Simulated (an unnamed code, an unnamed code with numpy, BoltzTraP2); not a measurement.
# What limits the mobility in BP

Aim: how strongly do carriers in BP couple to the lattice, and what mobility can be expected? The cell was relaxed beforehand at this level; its volume lies 2.8 % under that of the starting entry.

Calculated with the unnamed code; DFT LDA, scalar-relativistic, plane waves, PAW.

Most raw output is cut from this account.

## Step 1: Set-up

Symmetry: P6_3mc, No. 186, hexagonal system. The conventional cell has a = 3.158 Å, b = 3.158 Å, c = 5.241 Å, α = 90.00°, β = 90.00°, γ = 120.00°. Nearest to B lie 4 P at 1.94 to 1.96 Å. Nearest to P lie 4 B at 1.94 to 1.96 Å. Farther neighbours are not listed.

## Step 2: Tight relaxation

The runs that follow take small differences, which need a base closer to rest than an ordinary relaxation gives.

File input.yaml:

```yaml
crystal:
  lattice:
    - [3.1582631242, 0.0, 0.0]
    - [-1.5791315621, 2.7351360974, 0.0]
    - [0.0, 0.0, 5.2412266013]
  atoms:
    - { symbol: B, position: [0.6666666667, 0.3333333333, 0.5004740495] }
    - { symbol: B, position: [0.3333333333, 0.6666666667, 0.0004740495] }
    - { symbol: P, position: [0.6666666667, 0.3333333333, 0.8745259505] }
    - { symbol: P, position: [0.3333333333, 0.6666666667, 0.3745259505] }
kpoints:
  mp_grid: { grid: [12, 12, 6] }
hamiltonian:
  xc: lda
scf:
  occupations: { method: fixed }
output:
  forces: true
  stress: true
  eigenvalues: true
relax:
  adjacent_minimum: "off"
  f_tol: 0.001
  max_steps: 60
  cell: { stress_tol: 0.01 }
```

Started as:

```sh
dft run input.yaml --threads 2 --pin off --max-ram 5120MiB --backend cpu --events-out ev --progress --plain --runs-dir out
```

The job ended after 4.7 s (2 threads of Intel Xeon Platinum 8259CL at 2.50GHz (Skylake/Cascade Lake), shared host; peak memory 0.41 GiB; 8.9 s of CPU time).

Little changed from the start: no atom moved by 0.005 Å and no cell edge by 0.1 %.

This step gave:

```
free energy                         : -1753.2370 eV
pressure                            : -0.001240 GPa
energy per atom                     : -438.3092 eV
volume per atom                     : 11.32 Å³
VBM k                               : 0, 0, 0
CBM k                               : 0.3333, 0.3333, 0
gap on the ground-state mesh        : 0.7851 eV
direct gap on the ground-state mesh : 2.729 eV
```

## Step 3: Curvature at the band edges

The curvature is taken from levels at small steps around each extremum, in 13 directions and at two step lengths.

input.yaml, the sections that differ from step 2:

```yaml
scf:
  occupations: { method: gaussian, width: 0.01 }
  n_extra_bands: 10
output:
  eigenvalues: true
  eigenstates:
    kpoints:
      - [0.333333333, 0.333333333, 0.0]
      - [0.337354559, 0.331322721, 0.0]
      - [0.333333333, 0.336815817, 0.0]
      - [0.333333333, 0.333333333, 0.006673337]
      - [0.336176769, 0.334374103, 0.0]
      - [0.336176769, 0.329449128, 0.0]
      - [0.336176769, 0.331911615, 0.004718762]
      - [0.336176769, 0.331911615, -0.004718762]
      [... 151 more points cut here ...]
checkpoint:
  read: start.run
  write: ck
  compress: false
  write_wavefunctions: false
  write_every: 100000
# crystal, kpoints, hamiltonian: as in step 2
# relax: removed
```

Elapsed: 5.8 s, on 2 threads; peak memory 0.41 GiB.

Numbers from this step:

```
gap                             : 0.7851 eV
least direct gap at the extrema : 2.729 eV
```

Principal masses from central differences at 0.008 and 0.03 1/Å; none where several bands meet, where no mass tensor could be fitted or where the gap at the point is too small for a parabola. Band extrema:

```
      band  point      k1      k2  k3  valleys in the zone  degeneracy  E - E_VBM (eV)  direct gap there (eV)  m1 (m_e)  m2 (m_e)  m3 (m_e)  DOS mass of one valley (m_e)  conductivity mass (m_e)  non-parabolicity (1/eV)
conduction      K  0.3333  0.3333   0                    2           1          0.7851                  5.743     0.244     0.419     0.419                          0.35                    0.338                        -
conduction      M       0    -0.5   0                    3           1           1.076                  3.187     0.125      1.22      1.26                         0.577                    0.312                        -
   valence      Γ       0       0   0                    1           2               0                  2.729         -         -         -                             -                        -                        -
```

The refined gap is 0.785 eV, within a few meV of the value on the ground-state mesh.

## Step 4: Deformation potentials

Levels of different cells share no zero. Differences between bands need none; single edges are taken against the potential at the nuclei.

This step: DFT LDA, scalar-relativistic, plane waves, PAW (unnamed code with numpy post-processing).

This step gave:

```
modulus for uniform scaling (Voigt)     : 176.3 GPa
conduction volume potential             : 5.608 eV, from the electrostatic potential at the nuclei
valence volume potential                : 1.029 eV, from the electrostatic potential at the nuclei
longitudinal constants                  : 427.6, 427.6, 481.8 GPa, along x, y and z of the run's Cartesian frame, ions relaxed
effective acoustic potentials           : 5.35, 4.03 eV, electrons and holes, as the scattering model takes them: the volume part, with a shear part where a uniaxial potential or b and d were obtained; below cubic symmetry the r.m.s. over the strain directions that were run, each counted once
bulk modulus                            : 176.3 GPa
volume deformation potential of the gap : 4.579 eV, dE_gap/dlnV
pressure coefficient of the gap         : -26.3 meV/GPa
```

Central differences at +-0.005; hydro per unit volume strain; mean over a degenerate set; potential at the nuclei: smooth potential under a Gaussian of 0.2 Å, mean over atoms; neither reference gives absolute potentials. Deformation, by row:

```
strain        band  point  kx (Å⁻¹)  ky (Å⁻¹)  kz (Å⁻¹)  dE/d(strain), from the electrostatic potential at the nuclei (eV)  the same from the deepest semicore band (eV)  lowest branch less the mean (eV)  highest branch less the mean (eV)
 hydro  conduction      K    -1.326         0         0                                                              5.608                                             -                                 -                                  -
 hydro  conduction      M    -0.995     0.574         0                                                               2.61                                             -                                 -                                  -
 hydro     valence      Γ         0         0         0                                                              1.029                                             -                                 0                                  0
    xx  conduction      K    -1.326         0         0                                                              7.068                                             -                                 -                                  -
    xx  conduction      M    -0.995     0.574         0                                                               4.77                                             -                                 -                                  -
    xx  conduction      M         0    -1.149         0                                                             -13.32                                             -                                 -                                  -
    xx     valence      Γ         0         0         0                                                              0.049                                             -                            -4.851                              4.851
    zz  conduction      K    -1.326         0         0                                                              2.706                                             -                                 -                                  -
    zz  conduction      M    -0.995     0.574         0                                                              10.36                                             -                                 -                                  -
    zz     valence      Γ         0         0         0                                                              2.982                                             -                                 0                                  0
```

One per cent more volume, by uniform scaling, moves the gap of 0.79 eV by +46 meV.

## Step 5: Zone-centre phonons and dielectric response

Polar scattering is set by the two dielectric constants and the longitudinal optical modes, which linear response at the zone centre gives.

This step: DFT LDA, scalar-relativistic, plane waves, PAW (unnamed code).

input.yaml, the sections that differ from step 3:

```yaml
scf:
  occupations: { method: fixed }
output:
  eigenvalues: true
phonons:
  method: dfpt
  dielectric: true
  rigid_motions: translations
# crystal, kpoints, hamiltonian: as in step 3
# checkpoint: removed
```

It took 61 s on 2 threads; peak memory 0.86 GiB.

This step gave:

- point group: 6mm

ε∞:

```
8.98 0.00 0.00
0.00 8.98 0.00
0.00 0.00 9.47
```

ε₀ (ions relaxed, fixed cell):

```
9.16 0.00 0.00
0.00 9.16 0.00
0.00 0.00 9.65
```

Born charge (rows field, columns displacement) (e), principal values of the symmetric part by kind of site:

```
atom  atoms with these values      low   middle     high     mean
  B1                        2  -0.6671  -0.6612  -0.6612  -0.6632
  P3                        2   0.6612   0.6612   0.6671   0.6632
```

In full for B1:

```
-0.6612  0.0000  0.0000
 0.0000 -0.6612  0.0000
 0.0000  0.0000 -0.6671
```

Transverse modes. Infrared lines, with heights relative to the strongest:

```
position (cm⁻¹)  label  IR intensity ((D/A)^2/amu), degenerate modes summed, relative
            214     E2                                                            0.0
            519     B1                                                            0.0
            775     B1                                                            0.0
            780     E2                                                            0.0
            807     A1                                                             51
            817     E1                                                            100
```

No LO-TO term; unit eigenvectors of the mass-weighted matrix. The modes at Γ (shares of kinetic energy by element, %):

```
mode  frequency (cm⁻¹)  symmetry  B %  P %
   1               0.0         -   26   74
   2               0.0         -   26   74
   3               0.0         -   26   74
   4             213.5        E2   24   76
   5             213.5        E2   24   76
   6             519.3        B1    0  100
   7             774.7        B1  100    0
   8             779.5        E2   76   24
   9             779.5        E2   76   24
  10             806.9        A1   74   26
  11             817.4        E1   74   26
  12             817.4        E1   74   26
```

Displacements in mode 4 (213.5 cm⁻¹), the largest set to 1:
```
B1   0.00  0.94  0.00
B2   0.00 -0.94  0.00
P3   0.00 -1.00  0.00
P4   0.00  1.00  0.00
```

Displacements in mode 9 (779.5 cm⁻¹), the largest set to 1:
```
B1   0.00 -1.00  0.00
B2   0.00  1.00  0.00
P3   0.00 -0.33  0.00
P4   0.00  0.33  0.00
```

The ions add only 0.18 to the dielectric constant, as the Born charges are small.

## Step 6: Polaron and mobility models

The masses and dielectric data now enter closed formulas: Feynman's polaron for polar coupling, and, with the potentials and the stiffness, relaxation times for acoustic, polar and impurity scattering.

This step: DFT LDA, scalar-relativistic, plane waves, PAW (unnamed code with numpy post-processing).

Numbers from this step:

```yaml
electron_hydrogenic_level: 53 meV, effective-mass donor or acceptor, conductivity mass and static constant
electron_bohr_radius: 14.6 Å
hole_hydrogenic_level: 70.9 meV, effective-mass donor or acceptor, conductivity mass and static constant
hole_bohr_radius: 10.9 Å
froehlich_estimate_of_the_gap_shift: -3.2 meV, zero-point, weak-coupling estimate
wannier_exciton_binding: 31.5, 30.3 meV, with eps_inf and with eps_static
```

Parabolic valleys; elastic rates added, polar scattering with in-scattering (Rode's ladder). Electrons at 300 K, model:

```
n = N_ionised (cm^-3)  mobility (cm²/Vs)  |S| (uV/K)  conductivity (S/cm)  power factor (uW/cm K²)
              1.00e15               9190         976                 1.47                      1.4
              1.00e16               6100         801                 9.77                     6.27
              1.00e17               2450         637                 39.3                       16
              1.00e18                729         470                  117                     25.8
              1.00e19                285         271                  456                     33.4
              1.00e20                138          97                 2200                     20.9
```

Parabolic valleys; elastic rates added, polar scattering with in-scattering (Rode's ladder). Holes at 300 K, model:

```
n = N_ionised (cm^-3)  mobility (cm²/Vs)  |S| (uV/K)  conductivity (S/cm)  power factor (uW/cm K²)
              1.00e15               7360        1014                 1.18                     1.21
              1.00e16               4930         838                 7.89                     5.54
              1.00e17               1960         673                 31.5                     14.3
              1.00e18                560         507                 89.7                     23.1
              1.00e19                204         311                  327                     31.6
              1.00e20                102         121                 1640                     23.9
```

Isotropic Froehlich model, one effective LO mode; binding, v, w, mass and radius near 0 K, while the mobility takes v and w at 300 K. Polarons, by row:

```
 carrier  Froehlich alpha  alpha hw (meV)  Feynman binding energy (meV)     v     w  model mass v²/w² (band masses)  radius (Å)  Hellwarth mobility at 300 K (cm²/Vs)
electron           0.0145            1.47                          1.48  2.95  2.94                               1         222                                 19000
    hole           0.0168            1.71                          1.72  2.95  2.94                               1         177                                 12300
```

300 K, model. The mobility by carriers; values in cm²/Vs:

```
carriers (cm^-3)  electron, mobility  hole, mobility
          1.0e15                9190            7360
          1.0e16                6100            4930
          1.0e17                2450            1960
          1.0e18                 729             560
          1.0e19                 285             204
          1.0e20                 138             102
```

Models at n = N_ionised = 1e16 cm^-3; no intervalley or optical deformation scattering. The electron mobility by temperature; values in cm²/Vs:

```
temperature (K)  Hellwarth polaron  acoustic  polar optical  impurity  total
            100              1.9e7     70600          1.8e8      9720   7380
            150              5.4e5     38400          3.6e6     15400   8460
            200              97000     25000          5.0e5     21600   8160
            300              19000     13600          65500     35300   6100
            400               8790      8830          21900     50400   4270
            500               5600      6320          10900     66700   3090
            700               3360      3810           4790     1.0e5   1870
```

Models at n = N_ionised = 1e16 cm^-3; no intervalley or optical deformation scattering. The hole mobility by temperature; values in cm²/Vs:

```
temperature (K)  Hellwarth polaron  acoustic  polar optical  impurity  total
            100              1.2e7     59300          1.1e8      7960   6060
            150              3.4e5     32300          2.3e6     12700   7000
            200              62400     21000          3.2e5     17900   6740
            300              12300     11400          42200     29400   4930
            400               5660      7410          14100     42100   3350
            500               3600      5310           7020     55800   2370
            700               2160      3200           3090     85700   1400
```

Formulas: α = (e²/4πε₀ħ)(1/ε∞ − 1/ε₀)√(m/2ħω) with the density-of-states mass of one valley; Feynman's variational v and w at temperature (Ōsaka), with Hellwarth's mobility on the conductivity mass; acoustic rate ∝ D² kT g(E)/C; Brooks–Herring impurities; elastic rates added at each energy, and the polar term solved with its in-scattering on Rode's ladder of energies E ± ħω; hydrogenic level 13.6 eV · m/ε₀² on the conductivity mass. The relaxation-time rows were computed again from the same inputs, since a first pass had left out the in-scattering and read low.

The models took:

| Item | Value |
| --- | --- |
| masses from | DFT LDA, scalar-relativistic, plane waves, PAW  |
| coupling from | DFT LDA, scalar-relativistic, plane waves, PAW  |
| ε∞ | 9.141  |
| ε static | 9.321  |
| LO energy | 101.9 meV, effective (Hellwarth-Biaggio B) |
| longitudinal modulus | 445.7 GPa |
| potential reference | electrostatic potential at the nuclei  |
| electron DOS mass | 0.35 m_e, one valley and band |
| electron conductivity mass | 0.338 m_e |
| electron valleys or bands | 2  |
| electron deformation potential | 5.35 eV (0.5 at least) |
| hole DOS mass | 0.472 m_e, one valley and band |
| hole conductivity mass | 0.453 m_e |
| hole valleys or bands | 2  |
| hole deformation potential | 4.03 eV (0.5 at least) |

## Step 7: What came out

```yaml
electron_polaron: α = 0.0145, binding 1.48 meV, Hellwarth mobility (polar modes) 19000 cm²/Vs at 300 K
hole_polaron: α = 0.0168, binding 1.72 meV, Hellwarth mobility (polar modes) 12300 cm²/Vs at 300 K
electron_mobility_model_300_k_1e17_cm_minus3: 2450 cm²/Vs
hole_mobility_model_300_k_1e17_cm_minus3: 1960 cm²/Vs
electron_hydrogenic_level: 53 meV, effective-mass donor or acceptor, conductivity mass and static constant
electron_bohr_radius: 14.6 Å
hole_hydrogenic_level: 70.9 meV, effective-mass donor or acceptor, conductivity mass and static constant
hole_bohr_radius: 10.9 Å
froehlich_estimate_of_the_gap_shift: -3.2 meV, zero-point, weak-coupling estimate
wannier_exciton_binding: 31.5, 30.3 meV, with eps_inf and with eps_static
```

In words: The relaxation-time mobilities include in-scattering, computed again from the inputs after a first pass without it. Both carriers couple weakly to the polar modes (α under 1), and a band picture holds. Two models stand side by side: the polaron model dresses the carrier and counts polar modes alone, while the relaxation-time model keeps the bare mass and adds acoustic and impurity scattering, so their mobilities need not agree. Hellwarth's formula also reads low where kT is well under the phonon energy, by about 3kT/2ħω. For electrons at 300 K and 1e16 cm⁻³ the acoustic scattering limits the model's mobility. For holes at 300 K and 1e16 cm⁻³ the acoustic scattering limits the model's mobility. These are closed-form models on parabolic, isotropic bands, good for trends. They leave out intervalley, optical deformation and piezoelectric scattering, so where polar coupling is weak the mobilities can be several times too high, for holes up to ten times. Semilocal functionals usually give gaps that are too small, and light masses that are too light along with them.

[Launcher and loader lines and one remark on files are left out of these logs.]

[Logs are printed without paths, hosts, clocks, repeated set-up lines and the standing remarks that a program may print on its own settings, such as how far it seeks lower states.]

[Hosts, paths, dates, database ids (printed as entryN), source tags and the programs' standing remarks are cut or masked in the printed files.]
